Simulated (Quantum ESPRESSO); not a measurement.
**MnPd: turning two sublattices against each other**

How does the energy of MnPd follow the angle between its sublattices, and is it a Heisenberg cosine?

Main program and level: Quantum ESPRESSO 7.5; LDA; plane waves with GBRV 1.5 LDA potentials, no spin-orbit coupling.

### Step 1. The starting structure

The structure is cubic, space group Pm-3m (No. 221). Conventional cell: a = 3.110 Å, b = 3.110 Å, c = 3.110 Å, α = 90.00°, β = 90.00°, γ = 90.00°. Nearest to Mn lie 8 Pd at 2.69 Å. Nearest to Pd lie 8 Mn at 2.69 Å. Farther neighbours are not listed.

The cell comes from Materials Project 2023-11-01, a database of computed structures, and need not be the stable phase.

### Step 2. The collinear order that defines the sublattices

Typed as antiferro q=(0,0,1/2) +-. The wavevector q is in fractions of the reciprocal vectors of the crystal's primitive cell, as the cells of these inputs are built from it; moments change sign between cells as cos(2π q·R).

File pw.in:

```
&CONTROL
  calculation = 'scf'
  prefix = 'pwscf'
  outdir = './tmp'
  pseudo_dir = './pseudo'
  disk_io = 'nowf'
/
&SYSTEM
  ibrav = 0
  celldm(1) = 8
  nat = 4
  ntyp = 3
  ecutwfc = 34
  ecutrho = 238
  nbnd = 41
  occupations = 'smearing'
  smearing = 'fd'
  degauss = 0.00734986
  nspin = 2
  starting_magnetization(1) = 0.2333
  starting_magnetization(2) = -0.2333
  starting_magnetization(3) = 0
/
&ELECTRONS
  conv_thr = 4d-08
  electron_maxstep = 150
  mixing_beta = 0.3
/
ATOMIC_SPECIES
Mn1    54.9380 mn_lda_v1.5.uspp.F.UPF
Mn2    54.9380 mn_lda_v1.5.uspp.F.UPF
Pd    106.4200 pd_lda_v1.4.uspp.F.UPF
CELL_PARAMETERS alat
   0.7346605768162    0.0000000000000    0.0000000000000
   0.0000000000000    0.7346605768162    0.0000000000000
   0.0000000000000    0.0000000000000    1.4693211536325
ATOMIC_POSITIONS crystal
Mn1     0.0000000000    0.0000000000    0.0000000000
Mn2     0.0000000000    0.0000000000    0.5000000000
Pd      0.5000000000    0.5000000000    0.2500000000
Pd      0.5000000000    0.5000000000    0.7500000000
K_POINTS automatic
6 6 3 0 0 0
```

On the command line:

```
> OMP_NUM_THREADS=1 mpirun -n 4 pw.x -nk 4 -in pw.in > pw.out
```

The program printed:

```text
Program PWSCF v.7.5 starts

     Message from routine setup:
     using ibrav=0 with symmetry is DISCOURAGED, use correct ibrav instead

     K-points division:     npool     =       4
     Subspace diagonalization in iterative solution of the eigenvalue problem:

     G-vector sticks info
     --------------------
     sticks:   dense  smooth     PW     G-vecs:    dense   smooth      PW
     Sum         665     373    121                25113    10855    1993

     Using Slab Decomposition

     bravais-lattice index     =            0
     lattice parameter (alat)  =       8.0000  a.u.
     unit-cell volume          =     406.0319 (a.u.)^3
     number of atoms/cell      =            4
     number of atomic types    =            3
     number of electrons       =        62.00
     number of Kohn-Sham states=           41
     kinetic-energy cutoff     =      34.0000  Ry
     charge density cutoff     =     238.0000  Ry
     scf convergence threshold =      4.0E-08
     mixing beta               =       0.3000
     number of iterations used =            8  plain     mixing
     Exchange-correlation=  SLA  PZ   NOGX NOGC
                           (   1   1   0   0   0   0   0)

     celldm(1)=   8.000000  celldm(2)=   0.000000  celldm(3)=   0.000000
     celldm(4)=   0.000000  celldm(5)=   0.000000  celldm(6)=   0.000000

     crystal axes: (cart. coord. in units of alat)
               a(1) = (   0.734661   0.000000   0.000000 )
               a(2) = (   0.000000   0.734661   0.000000 )
               a(3) = (   0.000000   0.000000   1.469321 )

     reciprocal axes: (cart. coord. in units 2 pi/alat)
               b(1) = (  1.361173  0.000000  0.000000 )
               b(2) = (  0.000000  1.361173  0.000000 )
               b(3) = (  0.000000  0.000000  0.680586 )

     PseudoPot. # 1 for Mn read from file:
     mn_lda_v1.5.uspp.F.UPF
     Pseudo is Ultrasoft + core correction, Zval = 15.0
     Generated by new atomic code, or converted to UPF format
     Using radial grid of  859 points,  6 beta functions with:
                l(1) =   0
                l(2) =   0
                l(3) =   1
                l(4) =   1
                l(5) =   2
                l(6) =   2
     Q(r) pseudized with  8 coefficients,  rinner =    0.950   0.950   0.950
                                                       0.950   0.950

     PseudoPot. # 2 for Mn read from file:
     mn_lda_v1.5.uspp.F.UPF
     Pseudo is Ultrasoft + core correction, Zval = 15.0
     Generated by new atomic code, or converted to UPF format
     Using radial grid of  859 points,  6 beta functions with:
                l(1) =   0
                l(2) =   0
                l(3) =   1
                l(4) =   1
                l(5) =   2
                l(6) =   2
     Q(r) pseudized with  8 coefficients,  rinner =    0.950   0.950   0.950
                                                       0.950   0.950

     PseudoPot. # 3 for Pd read from file:
     pd_lda_v1.4.uspp.F.UPF
     Pseudo is Ultrasoft + core correction, Zval = 16.0
     Generated by new atomic code, or converted to UPF format
     Using radial grid of  887 points,  6 beta functions with:
                l(1) =   0
                l(2) =   0
                l(3) =   1
                l(4) =   1
                l(5) =   2
                l(6) =   2
     Q(r) pseudized with  8 coefficients,  rinner =    1.130   1.130   1.130
                                                       1.130   1.130

     atomic species   valence    mass     pseudopotential
     Mn1              15.00    54.93800     Mn( 1.00)
     Mn2              15.00    54.93800     Mn( 1.00)
     Pd               16.00   106.42000     Pd( 1.00)

     Starting magnetic structure
     atomic species   magnetization
     Mn1             0.233
     Mn2            -0.233
     Pd              0.000

     16 Sym. Ops., with inversion, found

   Cartesian axes

     site n.     atom                  positions (alat units)
         1        Mn1    tau(   1) = (   0.0000000   0.0000000   0.0000000  )
         2        Mn2    tau(   2) = (   0.0000000   0.0000000   0.7346606  )
         3        Pd     tau(   3) = (   0.3673303   0.3673303   0.3673303  )
         4        Pd     tau(   4) = (   0.3673303   0.3673303   1.1019909  )

     number of k points=    20  Fermi-Dirac smearing, width (Ry)=  0.0073
                       cart. coord. in units 2pi/alat
        k(    1) = (   0.0000000   0.0000000   0.0000000), wk =   0.0092593
        k(    2) = (   0.0000000   0.0000000   0.2268621), wk =   0.0185185
        k(    3) = (   0.0000000   0.2268621   0.0000000), wk =   0.0370370
        k(    4) = (   0.0000000   0.2268621   0.2268621), wk =   0.0740741
        k(    5) = (   0.0000000   0.4537243   0.0000000), wk =   0.0370370
        [... 15 further k-points ...]

     Dense  grid:    25113 G-vectors     FFT dimensions: (  30,  30,  60)

     Smooth grid:    10855 G-vectors     FFT dimensions: (  24,  24,  45)

     Check: negative core charge=   -0.000022
     Generating pointlists ...
     new r_m :   0.2624 (alat units)  2.0996 (a.u.) for type    1
     new r_m :   0.2624 (alat units)  2.0996 (a.u.) for type    2
     new r_m :   0.2624 (alat units)  2.0996 (a.u.) for type    3

     Initial potential from superposition of free atoms

     starting charge      59.9999, renormalised to      62.0000

     negative rho (up, down):  7.801E-02 7.801E-02
     Starting wfcs are   50 randomized atomic wfcs

     Self-consistent Calculation

     iteration #  1     ecut=    34.00 Ry     beta= 0.30
     Davidson diagonalization with overlap
     ethr =  1.00E-02,  avg # of iterations =  2.0

     negative rho (up, down):  7.702E-02 7.702E-02

     total energy              =    -817.91980394 Ry
     estimated scf accuracy    <       8.03969417 Ry

     total magnetization       =     0.00 Bohr mag/cell
     absolute magnetization    =     5.91 Bohr mag/cell

     iteration #  2     ecut=    34.00 Ry     beta= 0.30
     Davidson diagonalization with overlap
     ethr =  1.00E-02,  avg # of iterations =  2.0

     negative rho (up, down):  7.814E-02 7.814E-02

     total energy              =    -818.96716678 Ry
     estimated scf accuracy    <       7.81273550 Ry

     total magnetization       =     0.00 Bohr mag/cell
     absolute magnetization    =     5.13 Bohr mag/cell

     iteration #  3     ecut=    34.00 Ry     beta= 0.30
     Davidson diagonalization with overlap
     ethr =  1.00E-02,  avg # of iterations =  2.0

     negative rho (up, down):  7.838E-02 7.838E-02

     total energy              =    -819.90653979 Ry
     estimated scf accuracy    <       0.10878352 Ry

     total magnetization       =     0.00 Bohr mag/cell
     absolute magnetization    =     7.52 Bohr mag/cell

     [... further iterations left out ...]

     iteration # 11     ecut=    34.00 Ry     beta= 0.30
     Davidson diagonalization with overlap
     ethr =  1.72E-07,  avg # of iterations =  1.9

     negative rho (up, down):  7.945E-02 7.945E-02

     total energy              =    -819.93965206 Ry
     estimated scf accuracy    <       0.00000136 Ry

     total magnetization       =    -0.00 Bohr mag/cell
     absolute magnetization    =     8.11 Bohr mag/cell

     iteration # 12     ecut=    34.00 Ry     beta= 0.30
     Davidson diagonalization with overlap
     ethr =  2.20E-09,  avg # of iterations =  2.4

     negative rho (up, down):  7.945E-02 7.945E-02

     total energy              =    -819.93965254 Ry
     estimated scf accuracy    <       0.00000005 Ry

     total magnetization       =    -0.00 Bohr mag/cell
     absolute magnetization    =     8.11 Bohr mag/cell

     iteration # 13     ecut=    34.00 Ry     beta= 0.30
     Davidson diagonalization with overlap
     ethr =  7.77E-11,  avg # of iterations =  2.9

     negative rho (up, down):  7.945E-02 7.945E-02

     total energy              =    -819.93965256 Ry
     estimated scf accuracy    <       0.00000005 Ry

     total magnetization       =    -0.00 Bohr mag/cell
     absolute magnetization    =     8.11 Bohr mag/cell

     iteration # 14     ecut=    34.00 Ry     beta= 0.30
     Davidson diagonalization with overlap
     ethr =  7.77E-11,  avg # of iterations =  2.2

     negative rho (up, down):  7.945E-02 7.945E-02

     Magnetic moment per site  (integrated on atomic sphere of radius R)
     atom   1 (R=0.262)  charge= 13.5143  magn=  3.7894
     atom   2 (R=0.262)  charge= 13.5143  magn= -3.7895
     atom   3 (R=0.262)  charge= 14.3197  magn= -0.0000
     atom   4 (R=0.262)  charge= 14.3197  magn= -0.0000

     End of self-consistent calculation

     [... lines left out ...]
     the Fermi energy is    16.1313 ev

!    total energy              =    -819.93965256 Ry
     estimated scf accuracy    <          3.3E-09 Ry
     smearing contrib. (-TS)   =      -0.00835439 Ry
     internal energy E=F+TS    =    -819.93129817 Ry

     The total energy is F=E-TS. E is the sum of the following terms:
     one-electron contribution =    -297.11264285 Ry
     hartree contribution      =     187.41050285 Ry
     xc contribution           =    -114.82857166 Ry
     ewald contribution        =    -595.40058651 Ry

     total magnetization       =    -0.00 Bohr mag/cell
     absolute magnetization    =     8.11 Bohr mag/cell

     convergence has been achieved in  14 iterations

=------------------------------------------------------------------------------=
   JOB DONE.
=------------------------------------------------------------------------------=
```

Elapsed: 13 s, on 4 MPI ranks of Arm Neoverse V2, shared host; peak memory 0.35 GiB.

Spin moment in the atom's sphere by atom:

```
atom  spin moment in the atom's sphere (μB)
 Mn1                                   3.79
 Mn2                                  -3.79
 Pd3                                   0.00
 Pd4                                   0.00
```

Read from the output:

```yaml
smearing_term_ts: 0.1137 eV
magnetization: 0 μB
absolute_magnetization: 8.106 μB
final_state: antiferromagnetic
```

### Step 3. The parallel state in the same cell

This run has no penalty. It is needed because the penalty of the later runs acts on every atom: an induced moment is typed with its parallel value times cos(θ/2) along z and its opposed value times sin(θ/2) along x, rounded to 0.01 μB.

File pw.in:

```
&CONTROL
  calculation = 'scf'
  prefix = 'pwscf'
  outdir = './tmp'
  pseudo_dir = './pseudo'
  disk_io = 'nowf'
/
&SYSTEM
  ibrav = 0
  celldm(1) = 8
  nat = 4
  ntyp = 2
  ecutwfc = 34
  ecutrho = 238
  nbnd = 44
  occupations = 'smearing'
  smearing = 'fd'
  degauss = 0.00734986
  nspin = 2
  starting_magnetization(1) = 0.2333
  starting_magnetization(2) = 0
/
&ELECTRONS
  conv_thr = 4d-08
  electron_maxstep = 150
  mixing_beta = 0.3
/
ATOMIC_SPECIES
Mn     54.9380 mn_lda_v1.5.uspp.F.UPF
Pd    106.4200 pd_lda_v1.4.uspp.F.UPF
CELL_PARAMETERS alat
   0.7346605768162    0.0000000000000    0.0000000000000
   0.0000000000000    0.7346605768162    0.0000000000000
   0.0000000000000    0.0000000000000    1.4693211536325
ATOMIC_POSITIONS crystal
Mn      0.0000000000    0.0000000000    0.0000000000
Mn      0.0000000000    0.0000000000    0.5000000000
Pd      0.5000000000    0.5000000000    0.2500000000
Pd      0.5000000000    0.5000000000    0.7500000000
K_POINTS automatic
6 6 3 0 0 0
```

The program printed:

```text
     [... lines left out ...]
Program PWSCF v.7.5 starts
     [... lines left out ...]
     number of atoms/cell      =            4
     [... lines left out ...]
     number of electrons       =        62.00
     number of Kohn-Sham states=           44
     kinetic-energy cutoff     =      34.0000  Ry
     charge density cutoff     =     238.0000  Ry
     scf convergence threshold =      4.0E-08
     [... lines left out ...]
     16 Sym. Ops., with inversion, found
     [... lines left out ...]
     number of k points=    20  Fermi-Dirac smearing, width (Ry)=  0.0073
     [... lines left out ...]
     iteration # 13     ecut=    34.00 Ry     beta= 0.30
     [... lines left out ...]
     Magnetic moment per site  (integrated on atomic sphere of radius R)
     atom   1 (R=0.262)  charge= 13.5092  magn=  3.8443
     atom   2 (R=0.262)  charge= 13.5092  magn=  3.8443
     atom   3 (R=0.262)  charge= 14.3225  magn=  0.3451
     atom   4 (R=0.262)  charge= 14.3225  magn=  0.3451
     [... lines left out ...]
     the Fermi energy is    16.1473 ev
!    total energy              =    -819.93706343 Ry
     estimated scf accuracy    <          1.5E-09 Ry
     smearing contrib. (-TS)   =      -0.00697403 Ry
     [... lines left out ...]
     total magnetization       =     8.68 Bohr mag/cell
     absolute magnetization    =     8.77 Bohr mag/cell
     convergence has been achieved in  13 iterations
```

The job ended after 12 s (4 MPI ranks; peak memory 0.34 GiB; 48 s of CPU time).

Spin moment in the atom's sphere by atom:

```
atom  spin moment in the atom's sphere (μB)
 Mn1                                   3.84
 Mn2                                   3.84
 Pd3                                   0.35
 Pd4                                   0.35
```

Numbers from this step:

| Quantity | Value |
| --- | --- |
| smearing term TS | 0.09489 eV |
| magnetization | 8.679 μB |
| absolute magnetization | 8.765 μB |
| final state | ferromagnetic |

(Continued in part 2 of 2.)

[Logs and program files are shortened in this print: banners, set-up blocks, solver, clock and traceback lines can be left out without a mark of their own.]

[Logs are printed without paths, hosts, clocks, repeated set-up lines and the standing remarks that a program may print on its own settings, such as how far it seeks lower states.]

[Hosts, paths, dates, database ids (printed as entryN), source tags and the programs' standing remarks are cut or masked in the printed files.]

[Where a cell is said to come from a database of computed structures, the database is the Materials Project.]
